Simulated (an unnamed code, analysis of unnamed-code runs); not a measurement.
# The vacancy V_S (site 2) in SrAl2S4 (Cccm) at charge +1

One charge state (+1) of a vacancy in SrAl2S4 (Cccm), run in a cell of 56 host atoms with 1 S taken out.

Method: plane-wave PAW DFT, LDA; relaxation and single points of a defect supercell at fixed charge in a uniform background, in the unnamed code.

## 1. Starting point

The cell holds 55 atoms: 8 Sr, 16 Al and 31 S. Its edges and angles: a = 14.481 Å, b = 11.830 Å, c = 11.780 Å, α = 75.7°, β = 52.3°, γ = 52.0°. It derives from SrAl2S4 (space group Cccm). Nearest the centre at fractional (0.417, 0.417, 0.833): Al14 at 2.25 Å, Al12 at 2.25 Å, Sr8 at 3.07 Å, Sr6 at 3.07 Å, S49 at 3.40 Å, S52 at 3.40 Å, S48 at 3.42 Å, S28 at 3.72 Å. The cell carries charge +1.

Screening for the image-charge correction: ε∞ = (5.15, 4.65, 4.64), ε0 = (9.32, 8.46, 7.92), from a response run on this crystal (DFPT, PBEsol) at that run's own cell.

The cell's shortest repeat is 11.7 Å.

Spin is on, and the cell's moment is fixed at 1 μB.

## 2. Relaxation, LDA

Random displacements of about 0.08 Å break the site symmetry at the start, so that the relaxation can reach a distorted minimum if there is one. Forces are taken at the zone centre alone. The cell holds 1 electron fewer than the neutral one, with a uniform background that keeps it neutral on the whole. The electron count is odd, so at least one spin is unpaired; this run locks the moment at 1 μB.

The input, qp1_M1.relax_smeared/input.yaml:

```yaml
crystal:
  lattice:
    - [0.0, 10.21102076, 10.2684208]
    - [5.87365829, 0.0, 10.2684208]
    - [5.87365829, 10.21102076, 0.0]
  atoms:
    - { symbol: Sr, position: [0.375, 0.875, 0.125] }
    - { symbol: Sr, position: [0.375, 0.875, 0.625] }
    - { symbol: Sr, position: [0.875, 0.375, 0.125] }
    - { symbol: Sr, position: [0.875, 0.375, 0.625] }
    - { symbol: Sr, position: [0.125, 0.625, 0.375] }
    - { symbol: Sr, position: [0.125, 0.625, 0.875] }
    - { symbol: Sr, position: [0.625, 0.125, 0.375] }
    - { symbol: Sr, position: [0.625, 0.125, 0.875] }
    - { symbol: Al, position: [0.11832645, 0.88167355, 0.11964628] }
    - { symbol: Al, position: [0.11832645, 0.88167355, 0.61964628] }
    - { symbol: Al, position: [0.61832645, 0.38167355, 0.11964628] }
    - { symbol: Al, position: [0.61832645, 0.38167355, 0.61964628] }
    - { symbol: Al, position: [0.38167355, 0.61832645, 0.38035372] }
    - { symbol: Al, position: [0.38167355, 0.61832645, 0.88035372] }
    - { symbol: Al, position: [0.88167355, 0.11832645, 0.38035372] }
    - { symbol: Al, position: [0.88167355, 0.11832645, 0.88035372] }
    - { symbol: Al, position: [0.36964628, 0.13035372, 0.36832645] }
    - { symbol: Al, position: [0.36964628, 0.13035372, 0.86832645] }
    - { symbol: Al, position: [0.86964628, 0.63035372, 0.36832645] }
    - { symbol: Al, position: [0.86964628, 0.63035372, 0.86832645] }
    - { symbol: Al, position: [0.13035372, 0.36964628, 0.13167355] }
    - { symbol: Al, position: [0.13035372, 0.36964628, 0.63167355] }
    - { symbol: Al, position: [0.63035372, 0.86964628, 0.13167355] }
    - { symbol: Al, position: [0.63035372, 0.86964628, 0.63167355] }
    - { symbol: S, position: [0.32436293, 0.67563707, 0.09183221] }
    - { symbol: S, position: [0.32436293, 0.67563707, 0.59183221] }
    - { symbol: S, position: [0.82436293, 0.17563707, 0.09183221] }
    - { symbol: S, position: [0.82436293, 0.17563707, 0.59183221] }
    - { symbol: S, position: [0.17563707, 0.82436293, 0.40816779] }
    - { symbol: S, position: [0.17563707, 0.82436293, 0.90816779] }
    - { symbol: S, position: [0.67563707, 0.32436293, 0.40816779] }
    - { symbol: S, position: [0.67563707, 0.32436293, 0.90816779] }
    - { symbol: S, position: [0.34183221, 0.15816779, 0.07436293] }
    - { symbol: S, position: [0.34183221, 0.15816779, 0.57436293] }
    - { symbol: S, position: [0.84183221, 0.65816779, 0.07436293] }
    - { symbol: S, position: [0.84183221, 0.65816779, 0.57436293] }
    - { symbol: S, position: [0.15816779, 0.34183221, 0.42563707] }
    - { symbol: S, position: [0.15816779, 0.34183221, 0.92563707] }
    - { symbol: S, position: [0.65816779, 0.84183221, 0.42563707] }
    - { symbol: S, position: [0.65816779, 0.84183221, 0.92563707] }
    - { symbol: S, position: [0.4166981, 0.9166981, 0.3333019] }
    - { symbol: S, position: [0.4166981, 0.9166981, 0.8333019] }
    - { symbol: S, position: [0.9166981, 0.4166981, 0.3333019] }
    - { symbol: S, position: [0.9166981, 0.4166981, 0.8333019] }
    - { symbol: S, position: [0.0833019, 0.0833019, 0.1666981] }
    - { symbol: S, position: [0.0833019, 0.0833019, 0.6666981] }
    - { symbol: S, position: [0.5833019, 0.5833019, 0.1666981] }
    - { symbol: S, position: [0.5833019, 0.5833019, 0.6666981] }
    - { symbol: S, position: [0.0833019, 0.5833019, 0.1666981] }
    - { symbol: S, position: [0.0833019, 0.5833019, 0.6666981] }
    - { symbol: S, position: [0.5833019, 0.0833019, 0.1666981] }
    - { symbol: S, position: [0.5833019, 0.0833019, 0.6666981] }
    - { symbol: S, position: [0.4166981, 0.4166981, 0.3333019] }
    - { symbol: S, position: [0.4166981, 0.4166981, 0.8333019] }
    - { symbol: S, position: [0.9166981, 0.9166981, 0.3333019] }
    - { symbol: S, position: [0.9166981, 0.9166981, 0.8333019] }
  supercell: [1, 1, 1]
  defects: [{ vacancy: 53 }]
total_charge: 1
basis:
  ecutwfc: 420
  xc_grid: 2
hamiltonian:
  xc: lda
kpoints:
  mp_grid: { grid: [1, 1, 1] }
magnetization:
  spin_polarized: true
  initial_magnetization: 1
  spin_locking: { lock_magnetization: hard }
scf:
  occupations: { method: fermi_dirac, width: 0.01 }
  max_iter: 80
output:
  forces: true
  charged_corrections: { epsilon: [5.15, 4.65, 4.64], static_epsilon: [9.32, 8.46, 7.92] }
relax:
  f_tol: 0.01
  max_steps: 80
  random_displacement: { amplitude: 0.08, seed: 7 }
checkpoint:
  write: "../qp1_M1.relax_smeared.run"
  compress: false
  write_wavefunctions: true
  write_every: 100000
```

Launch:

```sh
$ dft run input.yaml --threads 4 --pin off --max-ram 7536MiB --backend cpu --events-out ev --progress --plain --runs-dir out
```

Numbers of over 12 decimals in the logs are rounded to 6 here.

The program printed:

```text
[... repeated set-up lines and file paths are left out, and long positions are rounded to six places ...]
Engine: dft, x86_64-unknown-linux-gnu
Pseudopotentials: kind: paw
Pseudopotential: Sr, paw, valence charge 10, recommended cutoff 420 eV (normal), Sr.paw
Pseudopotential: Al, paw, valence charge 3, recommended cutoff 420 eV (normal), Al.paw
Pseudopotential: S, paw, valence charge 6, recommended cutoff 420 eV (normal), S.paw
Functional definition: SPW92
  exchange = slater_x
  correlation = pw_c
Crystal: 55 atoms, lattice volume = 1231.719 Å³
Basis set: ecut = 420 eV, 24079 PW (Γ), exchange–correlation on 200×160×160 points (8 copies of the dense FFT grid, shifted against one another)
Bands: 212, of which v1, the nominal top of the filled ones, is band 157 counted from 1 (156 counted from 0)
Symmetry: 1 space group operations
k-points: 1
Non-local potential: Sr, projectors of the file, l = 0: 3, l = 1: 2, l = 2: 2
Non-local potential: Al, projectors of the file, l = 0: 2, l = 1: 2, l = 2: 1
Non-local potential: S, projectors of the file, l = 0: 2, l = 1: 2, l = 2: 2
PAW form: soft (Blöchl's): semilocal exchange-correlation on the pseudo side does not see the compensation charge
PAW frozen core: Sr, regenerated for the run's functional, and the local potential with it (the file was generated under x = pbe(κ = 0.804, μ = 0.219515), c = pbe(β = 0.066725))
PAW frozen core: Al, regenerated for the run's functional, and the local potential with it (the file was generated under x = pbe(κ = 0.804, μ = 0.219515), c = pbe(β = 0.066725))
PAW frozen core: S, regenerated for the run's functional, and the local potential with it (the file was generated under x = pbe(κ = 0.804, μ = 0.219515), c = pbe(β = 0.066725))
PAW one-centre angular grid: Sr, 110 points (default); XC on 64 Gauss nodes
PAW one-centre angular grid: Al, 110 points (default); XC on 64 Gauss nodes
PAW one-centre angular grid: S, 110 points (default); XC on 64 Gauss nodes
Initial density: superposition of atomic densities (chi_scale 0.1, normalization cell, long waves kept (reshape's long-wave potential 0.10 eV rms))
Starting moments: Σ|m| = 1 μB on 55 of 55 sites
Initial wavefunctions: pseudopotential atomic-orbital guess
Functional: x = slater, c = lda
SCF iter   1: F=—  HF=-62814.770018 eV  |F-HF|=—  |Δ(HF+E_count)|=         —  Δρ=2.01e-2 (↑1.95e-2 ↓2.01e-2)  dr2=3.46e1  dr2_m=4.37e-2  M=1.000 μB ∫|m|=1.014 μB  β_m=0.30  ethr=3.10e-3  ⟨swp⟩=8.0  Hψ=2340  notcnv=0  defer=67
preconditioner: auto → Resta (q_TF=auto, 2.171 Å⁻¹)  ε∞=4.3  [insulator: Δε(μ)=1.330 eV  Ē_g=9.232 eV  σ=0.010 eV  W_gap=1.00  n_scr=192 (ndim 8)  ℏωp=16.7 eV  f_vac=0.000  D(μ)=0.00/eV (n_scr^D=0)  ε∞_Penn≈4.3]
spin=Collinear: Resta preconditioning applied to the charge; magnetization (m = ρ↑ − ρ↓) channel mixes plain (no charge-response kernel on spin).
SCF iter   2: F=—  HF=-62807.593459 eV  |F-HF|=—  |Δ(HF+E_count)|=    7.18e0  Δρ=1.41e-2 (↑1.37e-2 ↓1.41e-2)  dr2=1.76e1  dr2_m=2.53e-2  M=1.000 μB ∫|m|=1.014 μB  β_m=0.65  ethr=3.10e-3  ⟨swp⟩=4.0  Hψ=803  notcnv=0  defer=101
SCF iter   3: F=—  HF=-62800.429935 eV  |F-HF|=—  |Δ(HF+E_count)|=    7.16e0  Δρ=2.31e-3 (↑2.30e-3 ↓2.31e-3)  dr2=3.40e-1  dr2_m=2.20e-4  M=1.000 μB ∫|m|=1.035 μB  β_m=0.82  ethr=3.10e-3  ⟨swp⟩=5.0  Hψ=912  notcnv=0  defer=100
SCF iter   4: F=—  HF=-62800.374137 eV  |F-HF|=—  |Δ(HF+E_count)|=   5.58e-2  Δρ=4.53e-4 (↑4.53e-4 ↓4.34e-4)  dr2=1.65e-2  dr2_m=1.44e-5  M=1.000 μB ∫|m|=1.040 μB  β_m=0.91  ethr=1.09e-4  ⟨swp⟩=4.5  Hψ=684  notcnv=0  defer=96
SCF iter   5: F=—  HF=-62800.377365 eV  |F-HF|=—  |Δ(HF+E_count)|=   3.23e-3  Δρ=1.49e-4 (↑1.43e-4 ↓1.49e-4)  dr2=2.74e-3  dr2_m=2.09e-6  M=1.000 μB ∫|m|=1.036 μB  β_m=0.96  ethr=5.26e-6  ⟨swp⟩=3.0  Hψ=576  notcnv=0  defer=96
SCF iter   6: F=—  HF=-62800.378133 eV  |F-HF|=—  |Δ(HF+E_count)|=   7.68e-4  Δρ=6.95e-5 (↑6.56e-5 ↓6.95e-5)  dr2=6.25e-4  dr2_m=5.55e-7  M=1.000 μB ∫|m|=1.036 μB  β_m=0.94  ethr=8.75e-7  ⟨swp⟩=2.0  Hψ=583  notcnv=0  defer=96
SCF iter   7: F=—  HF=-62800.379343 eV  |F-HF|=—  |Δ(HF+E_count)|=   1.21e-3  Δρ=1.64e-5 (↑1.61e-5 ↓1.64e-5)  dr2=2.68e-5  dr2_m=4.72e-8  M=1.000 μB ∫|m|=1.036 μB  β_m=0.97  ethr=2.00e-7  ⟨swp⟩=2.0  Hψ=636  notcnv=0  defer=96
SCF iter   8: F=—  HF=-62800.379352 eV  |F-HF|=—  |Δ(HF+E_count)|=   8.97e-6  Δρ=5.63e-6 (↑5.59e-6 ↓5.63e-6)  dr2=3.02e-6  dr2_m=1.08e-9  M=1.000 μB ∫|m|=1.036 μB  β_m=0.94  ethr=8.57e-9  ⟨swp⟩=2.0  Hψ=617  notcnv=0  defer=96
SCF iter   9: F=-62800.379352 eV  HF=-62800.379352 eV  |F-HF|=8.53e-8  |Δ(HF+E_count)|=   8.05e-8  Δρ=1.49e-6 (↑1.46e-6 ↓1.49e-6)  dr2=1.98e-7  dr2_m=2.68e-10  M=1.000 μB ∫|m|=1.036 μB  ethr=7.99e-10  ⟨swp⟩=3.5  Hψ=1059  notcnv=0
SCF 1 converged in 9 iterations: F = -62800.379352 eV  dr2 = 1.98e-7
  greatest PAW one-centre occupation: 0.986 electrons in one spin orbital (limit 2), on the Sr atom at site 5 (counted from 0), in its partial waves of l = 0
relax step   1: F+E_penalty+E_count = -62800.37935162 eV  Δ(F+E_penalty+E_count) = +0.000e0 eV  max|allowed force component| = 1.691e0 eV/Å  Δτ_max = 0.0000 Å  (9 SCF iters, dr2 threshold 2.50e-6 eV, accepted)
[... the SCF cycles and remarks between the steps are left out from here to the last step ...]
relax step   2: F+E_penalty+E_count = -62801.76866149 eV  Δ(F+E_penalty+E_count) = -1.389e0 eV  max|allowed force component| = 9.963e-1 eV/Å  Δτ_max = 0.1989 Å  (6 SCF iters, dr2 threshold 1.00e-4 eV, accepted)
relax step   3: F+E_penalty+E_count = -62802.04553275 eV  Δ(F+E_penalty+E_count) = -2.769e-1 eV  max|allowed force component| = 1.097e-1 eV/Å  Δτ_max = 0.1283 Å  (5 SCF iters, dr2 threshold 6.20e-5 eV, accepted)
relax step   4: F+E_penalty+E_count = -62802.05383817 eV  Δ(F+E_penalty+E_count) = -8.305e-3 eV  max|allowed force component| = 7.269e-2 eV/Å  Δτ_max = 0.0481 Å  (6 SCF iters, dr2 threshold 7.52e-7 eV, accepted)
relax step   5: F+E_penalty+E_count = -62802.05667442 eV  Δ(F+E_penalty+E_count) = -2.836e-3 eV  max|allowed force component| = 6.970e-3 eV/Å  Δτ_max = 0.0260 Å  (6 SCF iters, dr2 threshold 3.30e-7 eV, accepted)
iter 1 solved again at ethr=1.31e-11 eV; its pass at ethr=3.10e-3 eV (dr2=4.09e-8 eV) is discarded
SCF iter   1: F=—  HF=-62802.056674 eV  |F-HF|=—  |Δ(HF+E_count)|=         —  Δρ=6.25e-7 (↑6.25e-7 ↓5.99e-7)  dr2=4.08e-8  dr2_m=3.38e-11  M=1.000 μB ∫|m|=1.032 μB  β_m=0.30  ethr=1.31e-11  ⟨swp⟩=1.0  Hψ=1178  notcnv=0  defer=97
SCF iter   2: F=-62802.056674 eV  HF=-62802.056674 eV  |F-HF|=1.10e-9  |Δ(HF+E_count)|=  4.37e-10  Δρ=4.40e-7 (↑4.40e-7 ↓4.27e-7)  dr2=2.03e-8  dr2_m=2.07e-11  M=1.000 μB ∫|m|=1.032 μB  ethr=1.30e-11  ⟨swp⟩=3.0  Hψ=926  notcnv=0
SCF 6 converged in 2 iterations: F = -62802.056674 eV  dr2 = 2.03e-8
relax step   6: F+E_penalty+E_count = -62802.05667443 eV  Δ(F+E_penalty+E_count) = -8.891e-9 eV  max|allowed force component| = 6.967e-3 eV/Å  Δτ_max = 0.0000 Å  (2 SCF iters, accepted)
NSCF: frozen V_eff on 1 k-points
the band table was solved once a step of the walk had ended and its energy, with any forces and stress, was formed, with the checks that follow a solve (2089 applications of the Hamiltonian). They found nothing against the state; [...]
SCF converged after 2 iterations
Magnetization: 1.0000 μB (157.0000 up, 156.0000 down)
Absolute magnetization: 1.0344 μB (∫|ρ↑−ρ↓|, with the PAW one-centre terms)
Spin contamination: 0.0018 ħ² per cell (⟨S²⟩ above its minimum at these occupations)
Per-site moments (μB) at R_I (Å): [(0.000981815, 1.241448), (0.00059323, 1.235381), (0.000985271, 1.241256), [... 52 left out ...]
Free energy (F): -62802.056674 eV
Harris-Foulkes:  -62802.056674 eV  (|F-HF|=1.10e-9)
Internal energy: -62802.056674 eV  (E = F + TS)
E sigma→0 (E₀):  -62802.056674 eV
Fermi energy:    5.648791 (↑ 6.538043, ↓ 5.262011) eV
--- Per-component energies (eV) ---
  E_band       = -963.221359
  E_kinetic    = 5700.558881
  E_local      = -10357.326262  (includes V_loc(G=0)·N_el)
  E_nonlocal   = 2730.093343
  E_hartree    = 3028.313139
  E_xc         = -5006.579216
  E_vxc        = -4509.908962  (∫ρ·V_xc dr)
  E_paw        = -45504.596039  (= ΣΔE_a)
  E_vpaw       = -583.266273  (= ΣTr[D̂ρ^β])
  E_aug_tail   = -0.000032  (compensation charges beyond the density's cutoff)
  E_ewald      = -13400.514161
  E_core_change = 7.993671  (= ΣΔE_core)
  E_smearing   = -0.000000  (= −TS)
  E_closure    = 0.000000  (closes the sum)
  E_deformation_potential = 12.559139  (in the stress; not in F)
  Σ components = -62802.056674   (vs F -62802.056674, Δ=0.00e0)
--- Forces (eV/Å), atoms counted from 1 ---
  atom   1  Sr    -0.00161709    -0.00211120    -0.00135541
  atom   2  Sr    -0.00087339     0.00012641     0.00200874
  [... 3 atoms left out ...]
  atom   6  Sr    -0.00259927     0.00383079    -0.00459645
  [... 1 atom left out ...]
  atom   8  Sr     0.00283152    -0.00485575    -0.00571861
  [... 3 atoms left out ...]
  atom  12  Al    -0.00096574    -0.00686847     0.00516537
  [... 1 atom left out ...]
  atom  14  Al     0.00193441     0.00671372    -0.00099700
  [... 3 atoms left out ...]
  atom  18  Al     0.00123544     0.00049951     0.00427020
  [... 9 atoms left out ...]
  atom  28  S      0.00595075    -0.00119537     0.00282526
  [... 1 atom left out ...]
  atom  30  S     -0.00462295     0.00058937     0.00222806
  [... 17 atoms left out ...]
  atom  48  S      0.00096503     0.00082298    -0.00244497
  atom  49  S      0.00133365     0.00052144     0.00054561
  [... 2 atoms left out ...]
  atom  52  S     -0.00153502    -0.00018313    -0.00136949
  [... 3 atoms left out ...]
  max |Σ_I F_I| component: 1.80e-5 eV/Å
--- Charged-cell corrections in eV (Makov–Payne, q = +1.000 e, ε = [9.320, 8.460, 7.920]) ---
  F (periodic)     = -62802.056674  (uncorrected; the corrections below are reported, never added to it)
  E_corr1          = +0.226028  (monopole, q²α_M/2ε̄L, of the cell on which ε is isotropic)
  F Makov-Payne    = -62801.830646  (F + E_corr1; no measured alignment; for a localised charge, not one spread in a band: unchecked)
  no potential alignment in this run, which stands beside a crystal: run the host's input off dft write-host-input, and read the two finished runs by dft place-levels (neither reads a slab, a wire or a sheet, whose cell leaves a vacuum)
--- Band table (eV) ---
  k-point 0 ↑: bands = ["-28.9507", "-28.9491", "-28.8047", "-28.8039", [... 204 left out ...] "10.6875", "10.7224", "10.7365", "10.7392"]
  k-point 0 ↓: bands = ["-28.9483", "-28.9467", "-28.8044", "-28.8036", [... 204 left out ...] "10.6983", "10.7285", "10.7468", "10.7478"]
--- Relaxed structure (6 steps of the walk, 6 accepted, 0 SCFs on fresh bases) ---
  F+E_penalty+E_count = -62802.05667443 eV   max|allowed force component| = 6.967e-3 eV/Å
  atoms:
    - { symbol: Sr, position: [0.372580, 0.877311, 0.127039] }
    - { symbol: Sr, position: [0.371655, 0.880715, 0.623436] }
    [... 3 atoms left out ...]
    - { symbol: Sr, position: [0.109328, 0.635924, 0.882039] }
    [... 1 atom left out ...]
    - { symbol: Sr, position: [0.633823, 0.111493, 0.872979] }
    [... 3 atoms left out ...]
    - { symbol: Al, position: [0.622983, 0.390004, 0.612381] }
    [... 1 atom left out ...]
    - { symbol: Al, position: [0.388085, 0.625408, 0.874732] }
    [... 3 atoms left out ...]
    - { symbol: Al, position: [0.368656, 0.131827, 0.868347] }
    [... 9 atoms left out ...]
    - { symbol: S, position: [0.816160, 0.180975, 0.596539] }
    [... 1 atom left out ...]
    - { symbol: S, position: [0.178968, 0.818300, 0.906512] }
    [... 17 atoms left out ...]
    - { symbol: S, position: [0.587329, 0.589212, 0.661666] }
    - { symbol: S, position: [0.085199, 0.583832, 0.163830] }
    [... 2 atoms left out ...]
    - { symbol: S, position: [0.581626, 0.087365, 0.667434] }
    [... 3 atoms left out ...]
```

Wall time 32 s (4 threads of Intel Xeon 6975P-C (Granite Rapids), shared host); peak memory 1.8 GiB; 2 min of CPU time.

Relaxation path:

| step | energy less that of the first step (eV) | largest force component (eV/Å) |
| --- | --- | --- |
| 1 | 0.0000 | 1.6909 |
| 2 | -1.3893 | 0.9963 |
| 3 | -1.6662 | 0.1097 |
| 4 | -1.6745 | 0.0727 |
| 5 | -1.6773 | 0.0070 |
| 6 | -1.6773 | 0.0070 |

The atoms that moved most (Å, from the sites as typed, ahead of the random displacement, the mean shift of all atoms taken out):

| atom | dx | dy | dz | length |
| --- | --- | --- | --- | --- |
| Al14 | 0.001 | 0.018 | 0.142 | 0.143 |
| Al12 | -0.001 | -0.017 | 0.136 | 0.138 |
| Sr6 | 0.098 | -0.079 | -0.046 | 0.134 |
| Sr8 | -0.098 | 0.079 | -0.045 | 0.134 |
| S48 | -0.002 | -0.001 | 0.105 | 0.105 |
| S28 | 0.052 | -0.026 | -0.026 | 0.064 |
| S30 | -0.052 | 0.027 | -0.025 | 0.064 |
| Sr2 | 0.017 | -0.041 | 0.027 | 0.052 |

The largest force component ends at 0.0070 eV/Å, within the tolerance of 0.01 eV/Å. The energy fell by 1.68 eV, counted from the randomly displaced start.

The atoms nearest to the centre after the run:

| atom | distance (Å) |
| --- | --- |
| Al12 | 2.353 |
| Al14 | 2.366 |
| Sr8 | 3.182 |
| Sr6 | 3.205 |
| S52 | 3.363 |
| S49 | 3.375 |
| S48 | 3.524 |
| S28 | 3.645 |
| S30 | 3.665 |

(Part 1 of 2 ends here.)

[Logs are printed without paths, hosts, clocks, repeated set-up lines and the standing remarks that a program may print on its own settings, such as how far it seeks lower states.]

[Hosts, paths, dates, database ids (printed as entryN), source tags and the programs' standing remarks are cut or masked in the printed files.]

[A defect's name tells the site on which it was built; relaxed atoms can leave that site.]

[For some hosts the program warned that the k-mesh of the response run may be too coarse for force constants and the static dielectric constant; such warnings are not shown here.]
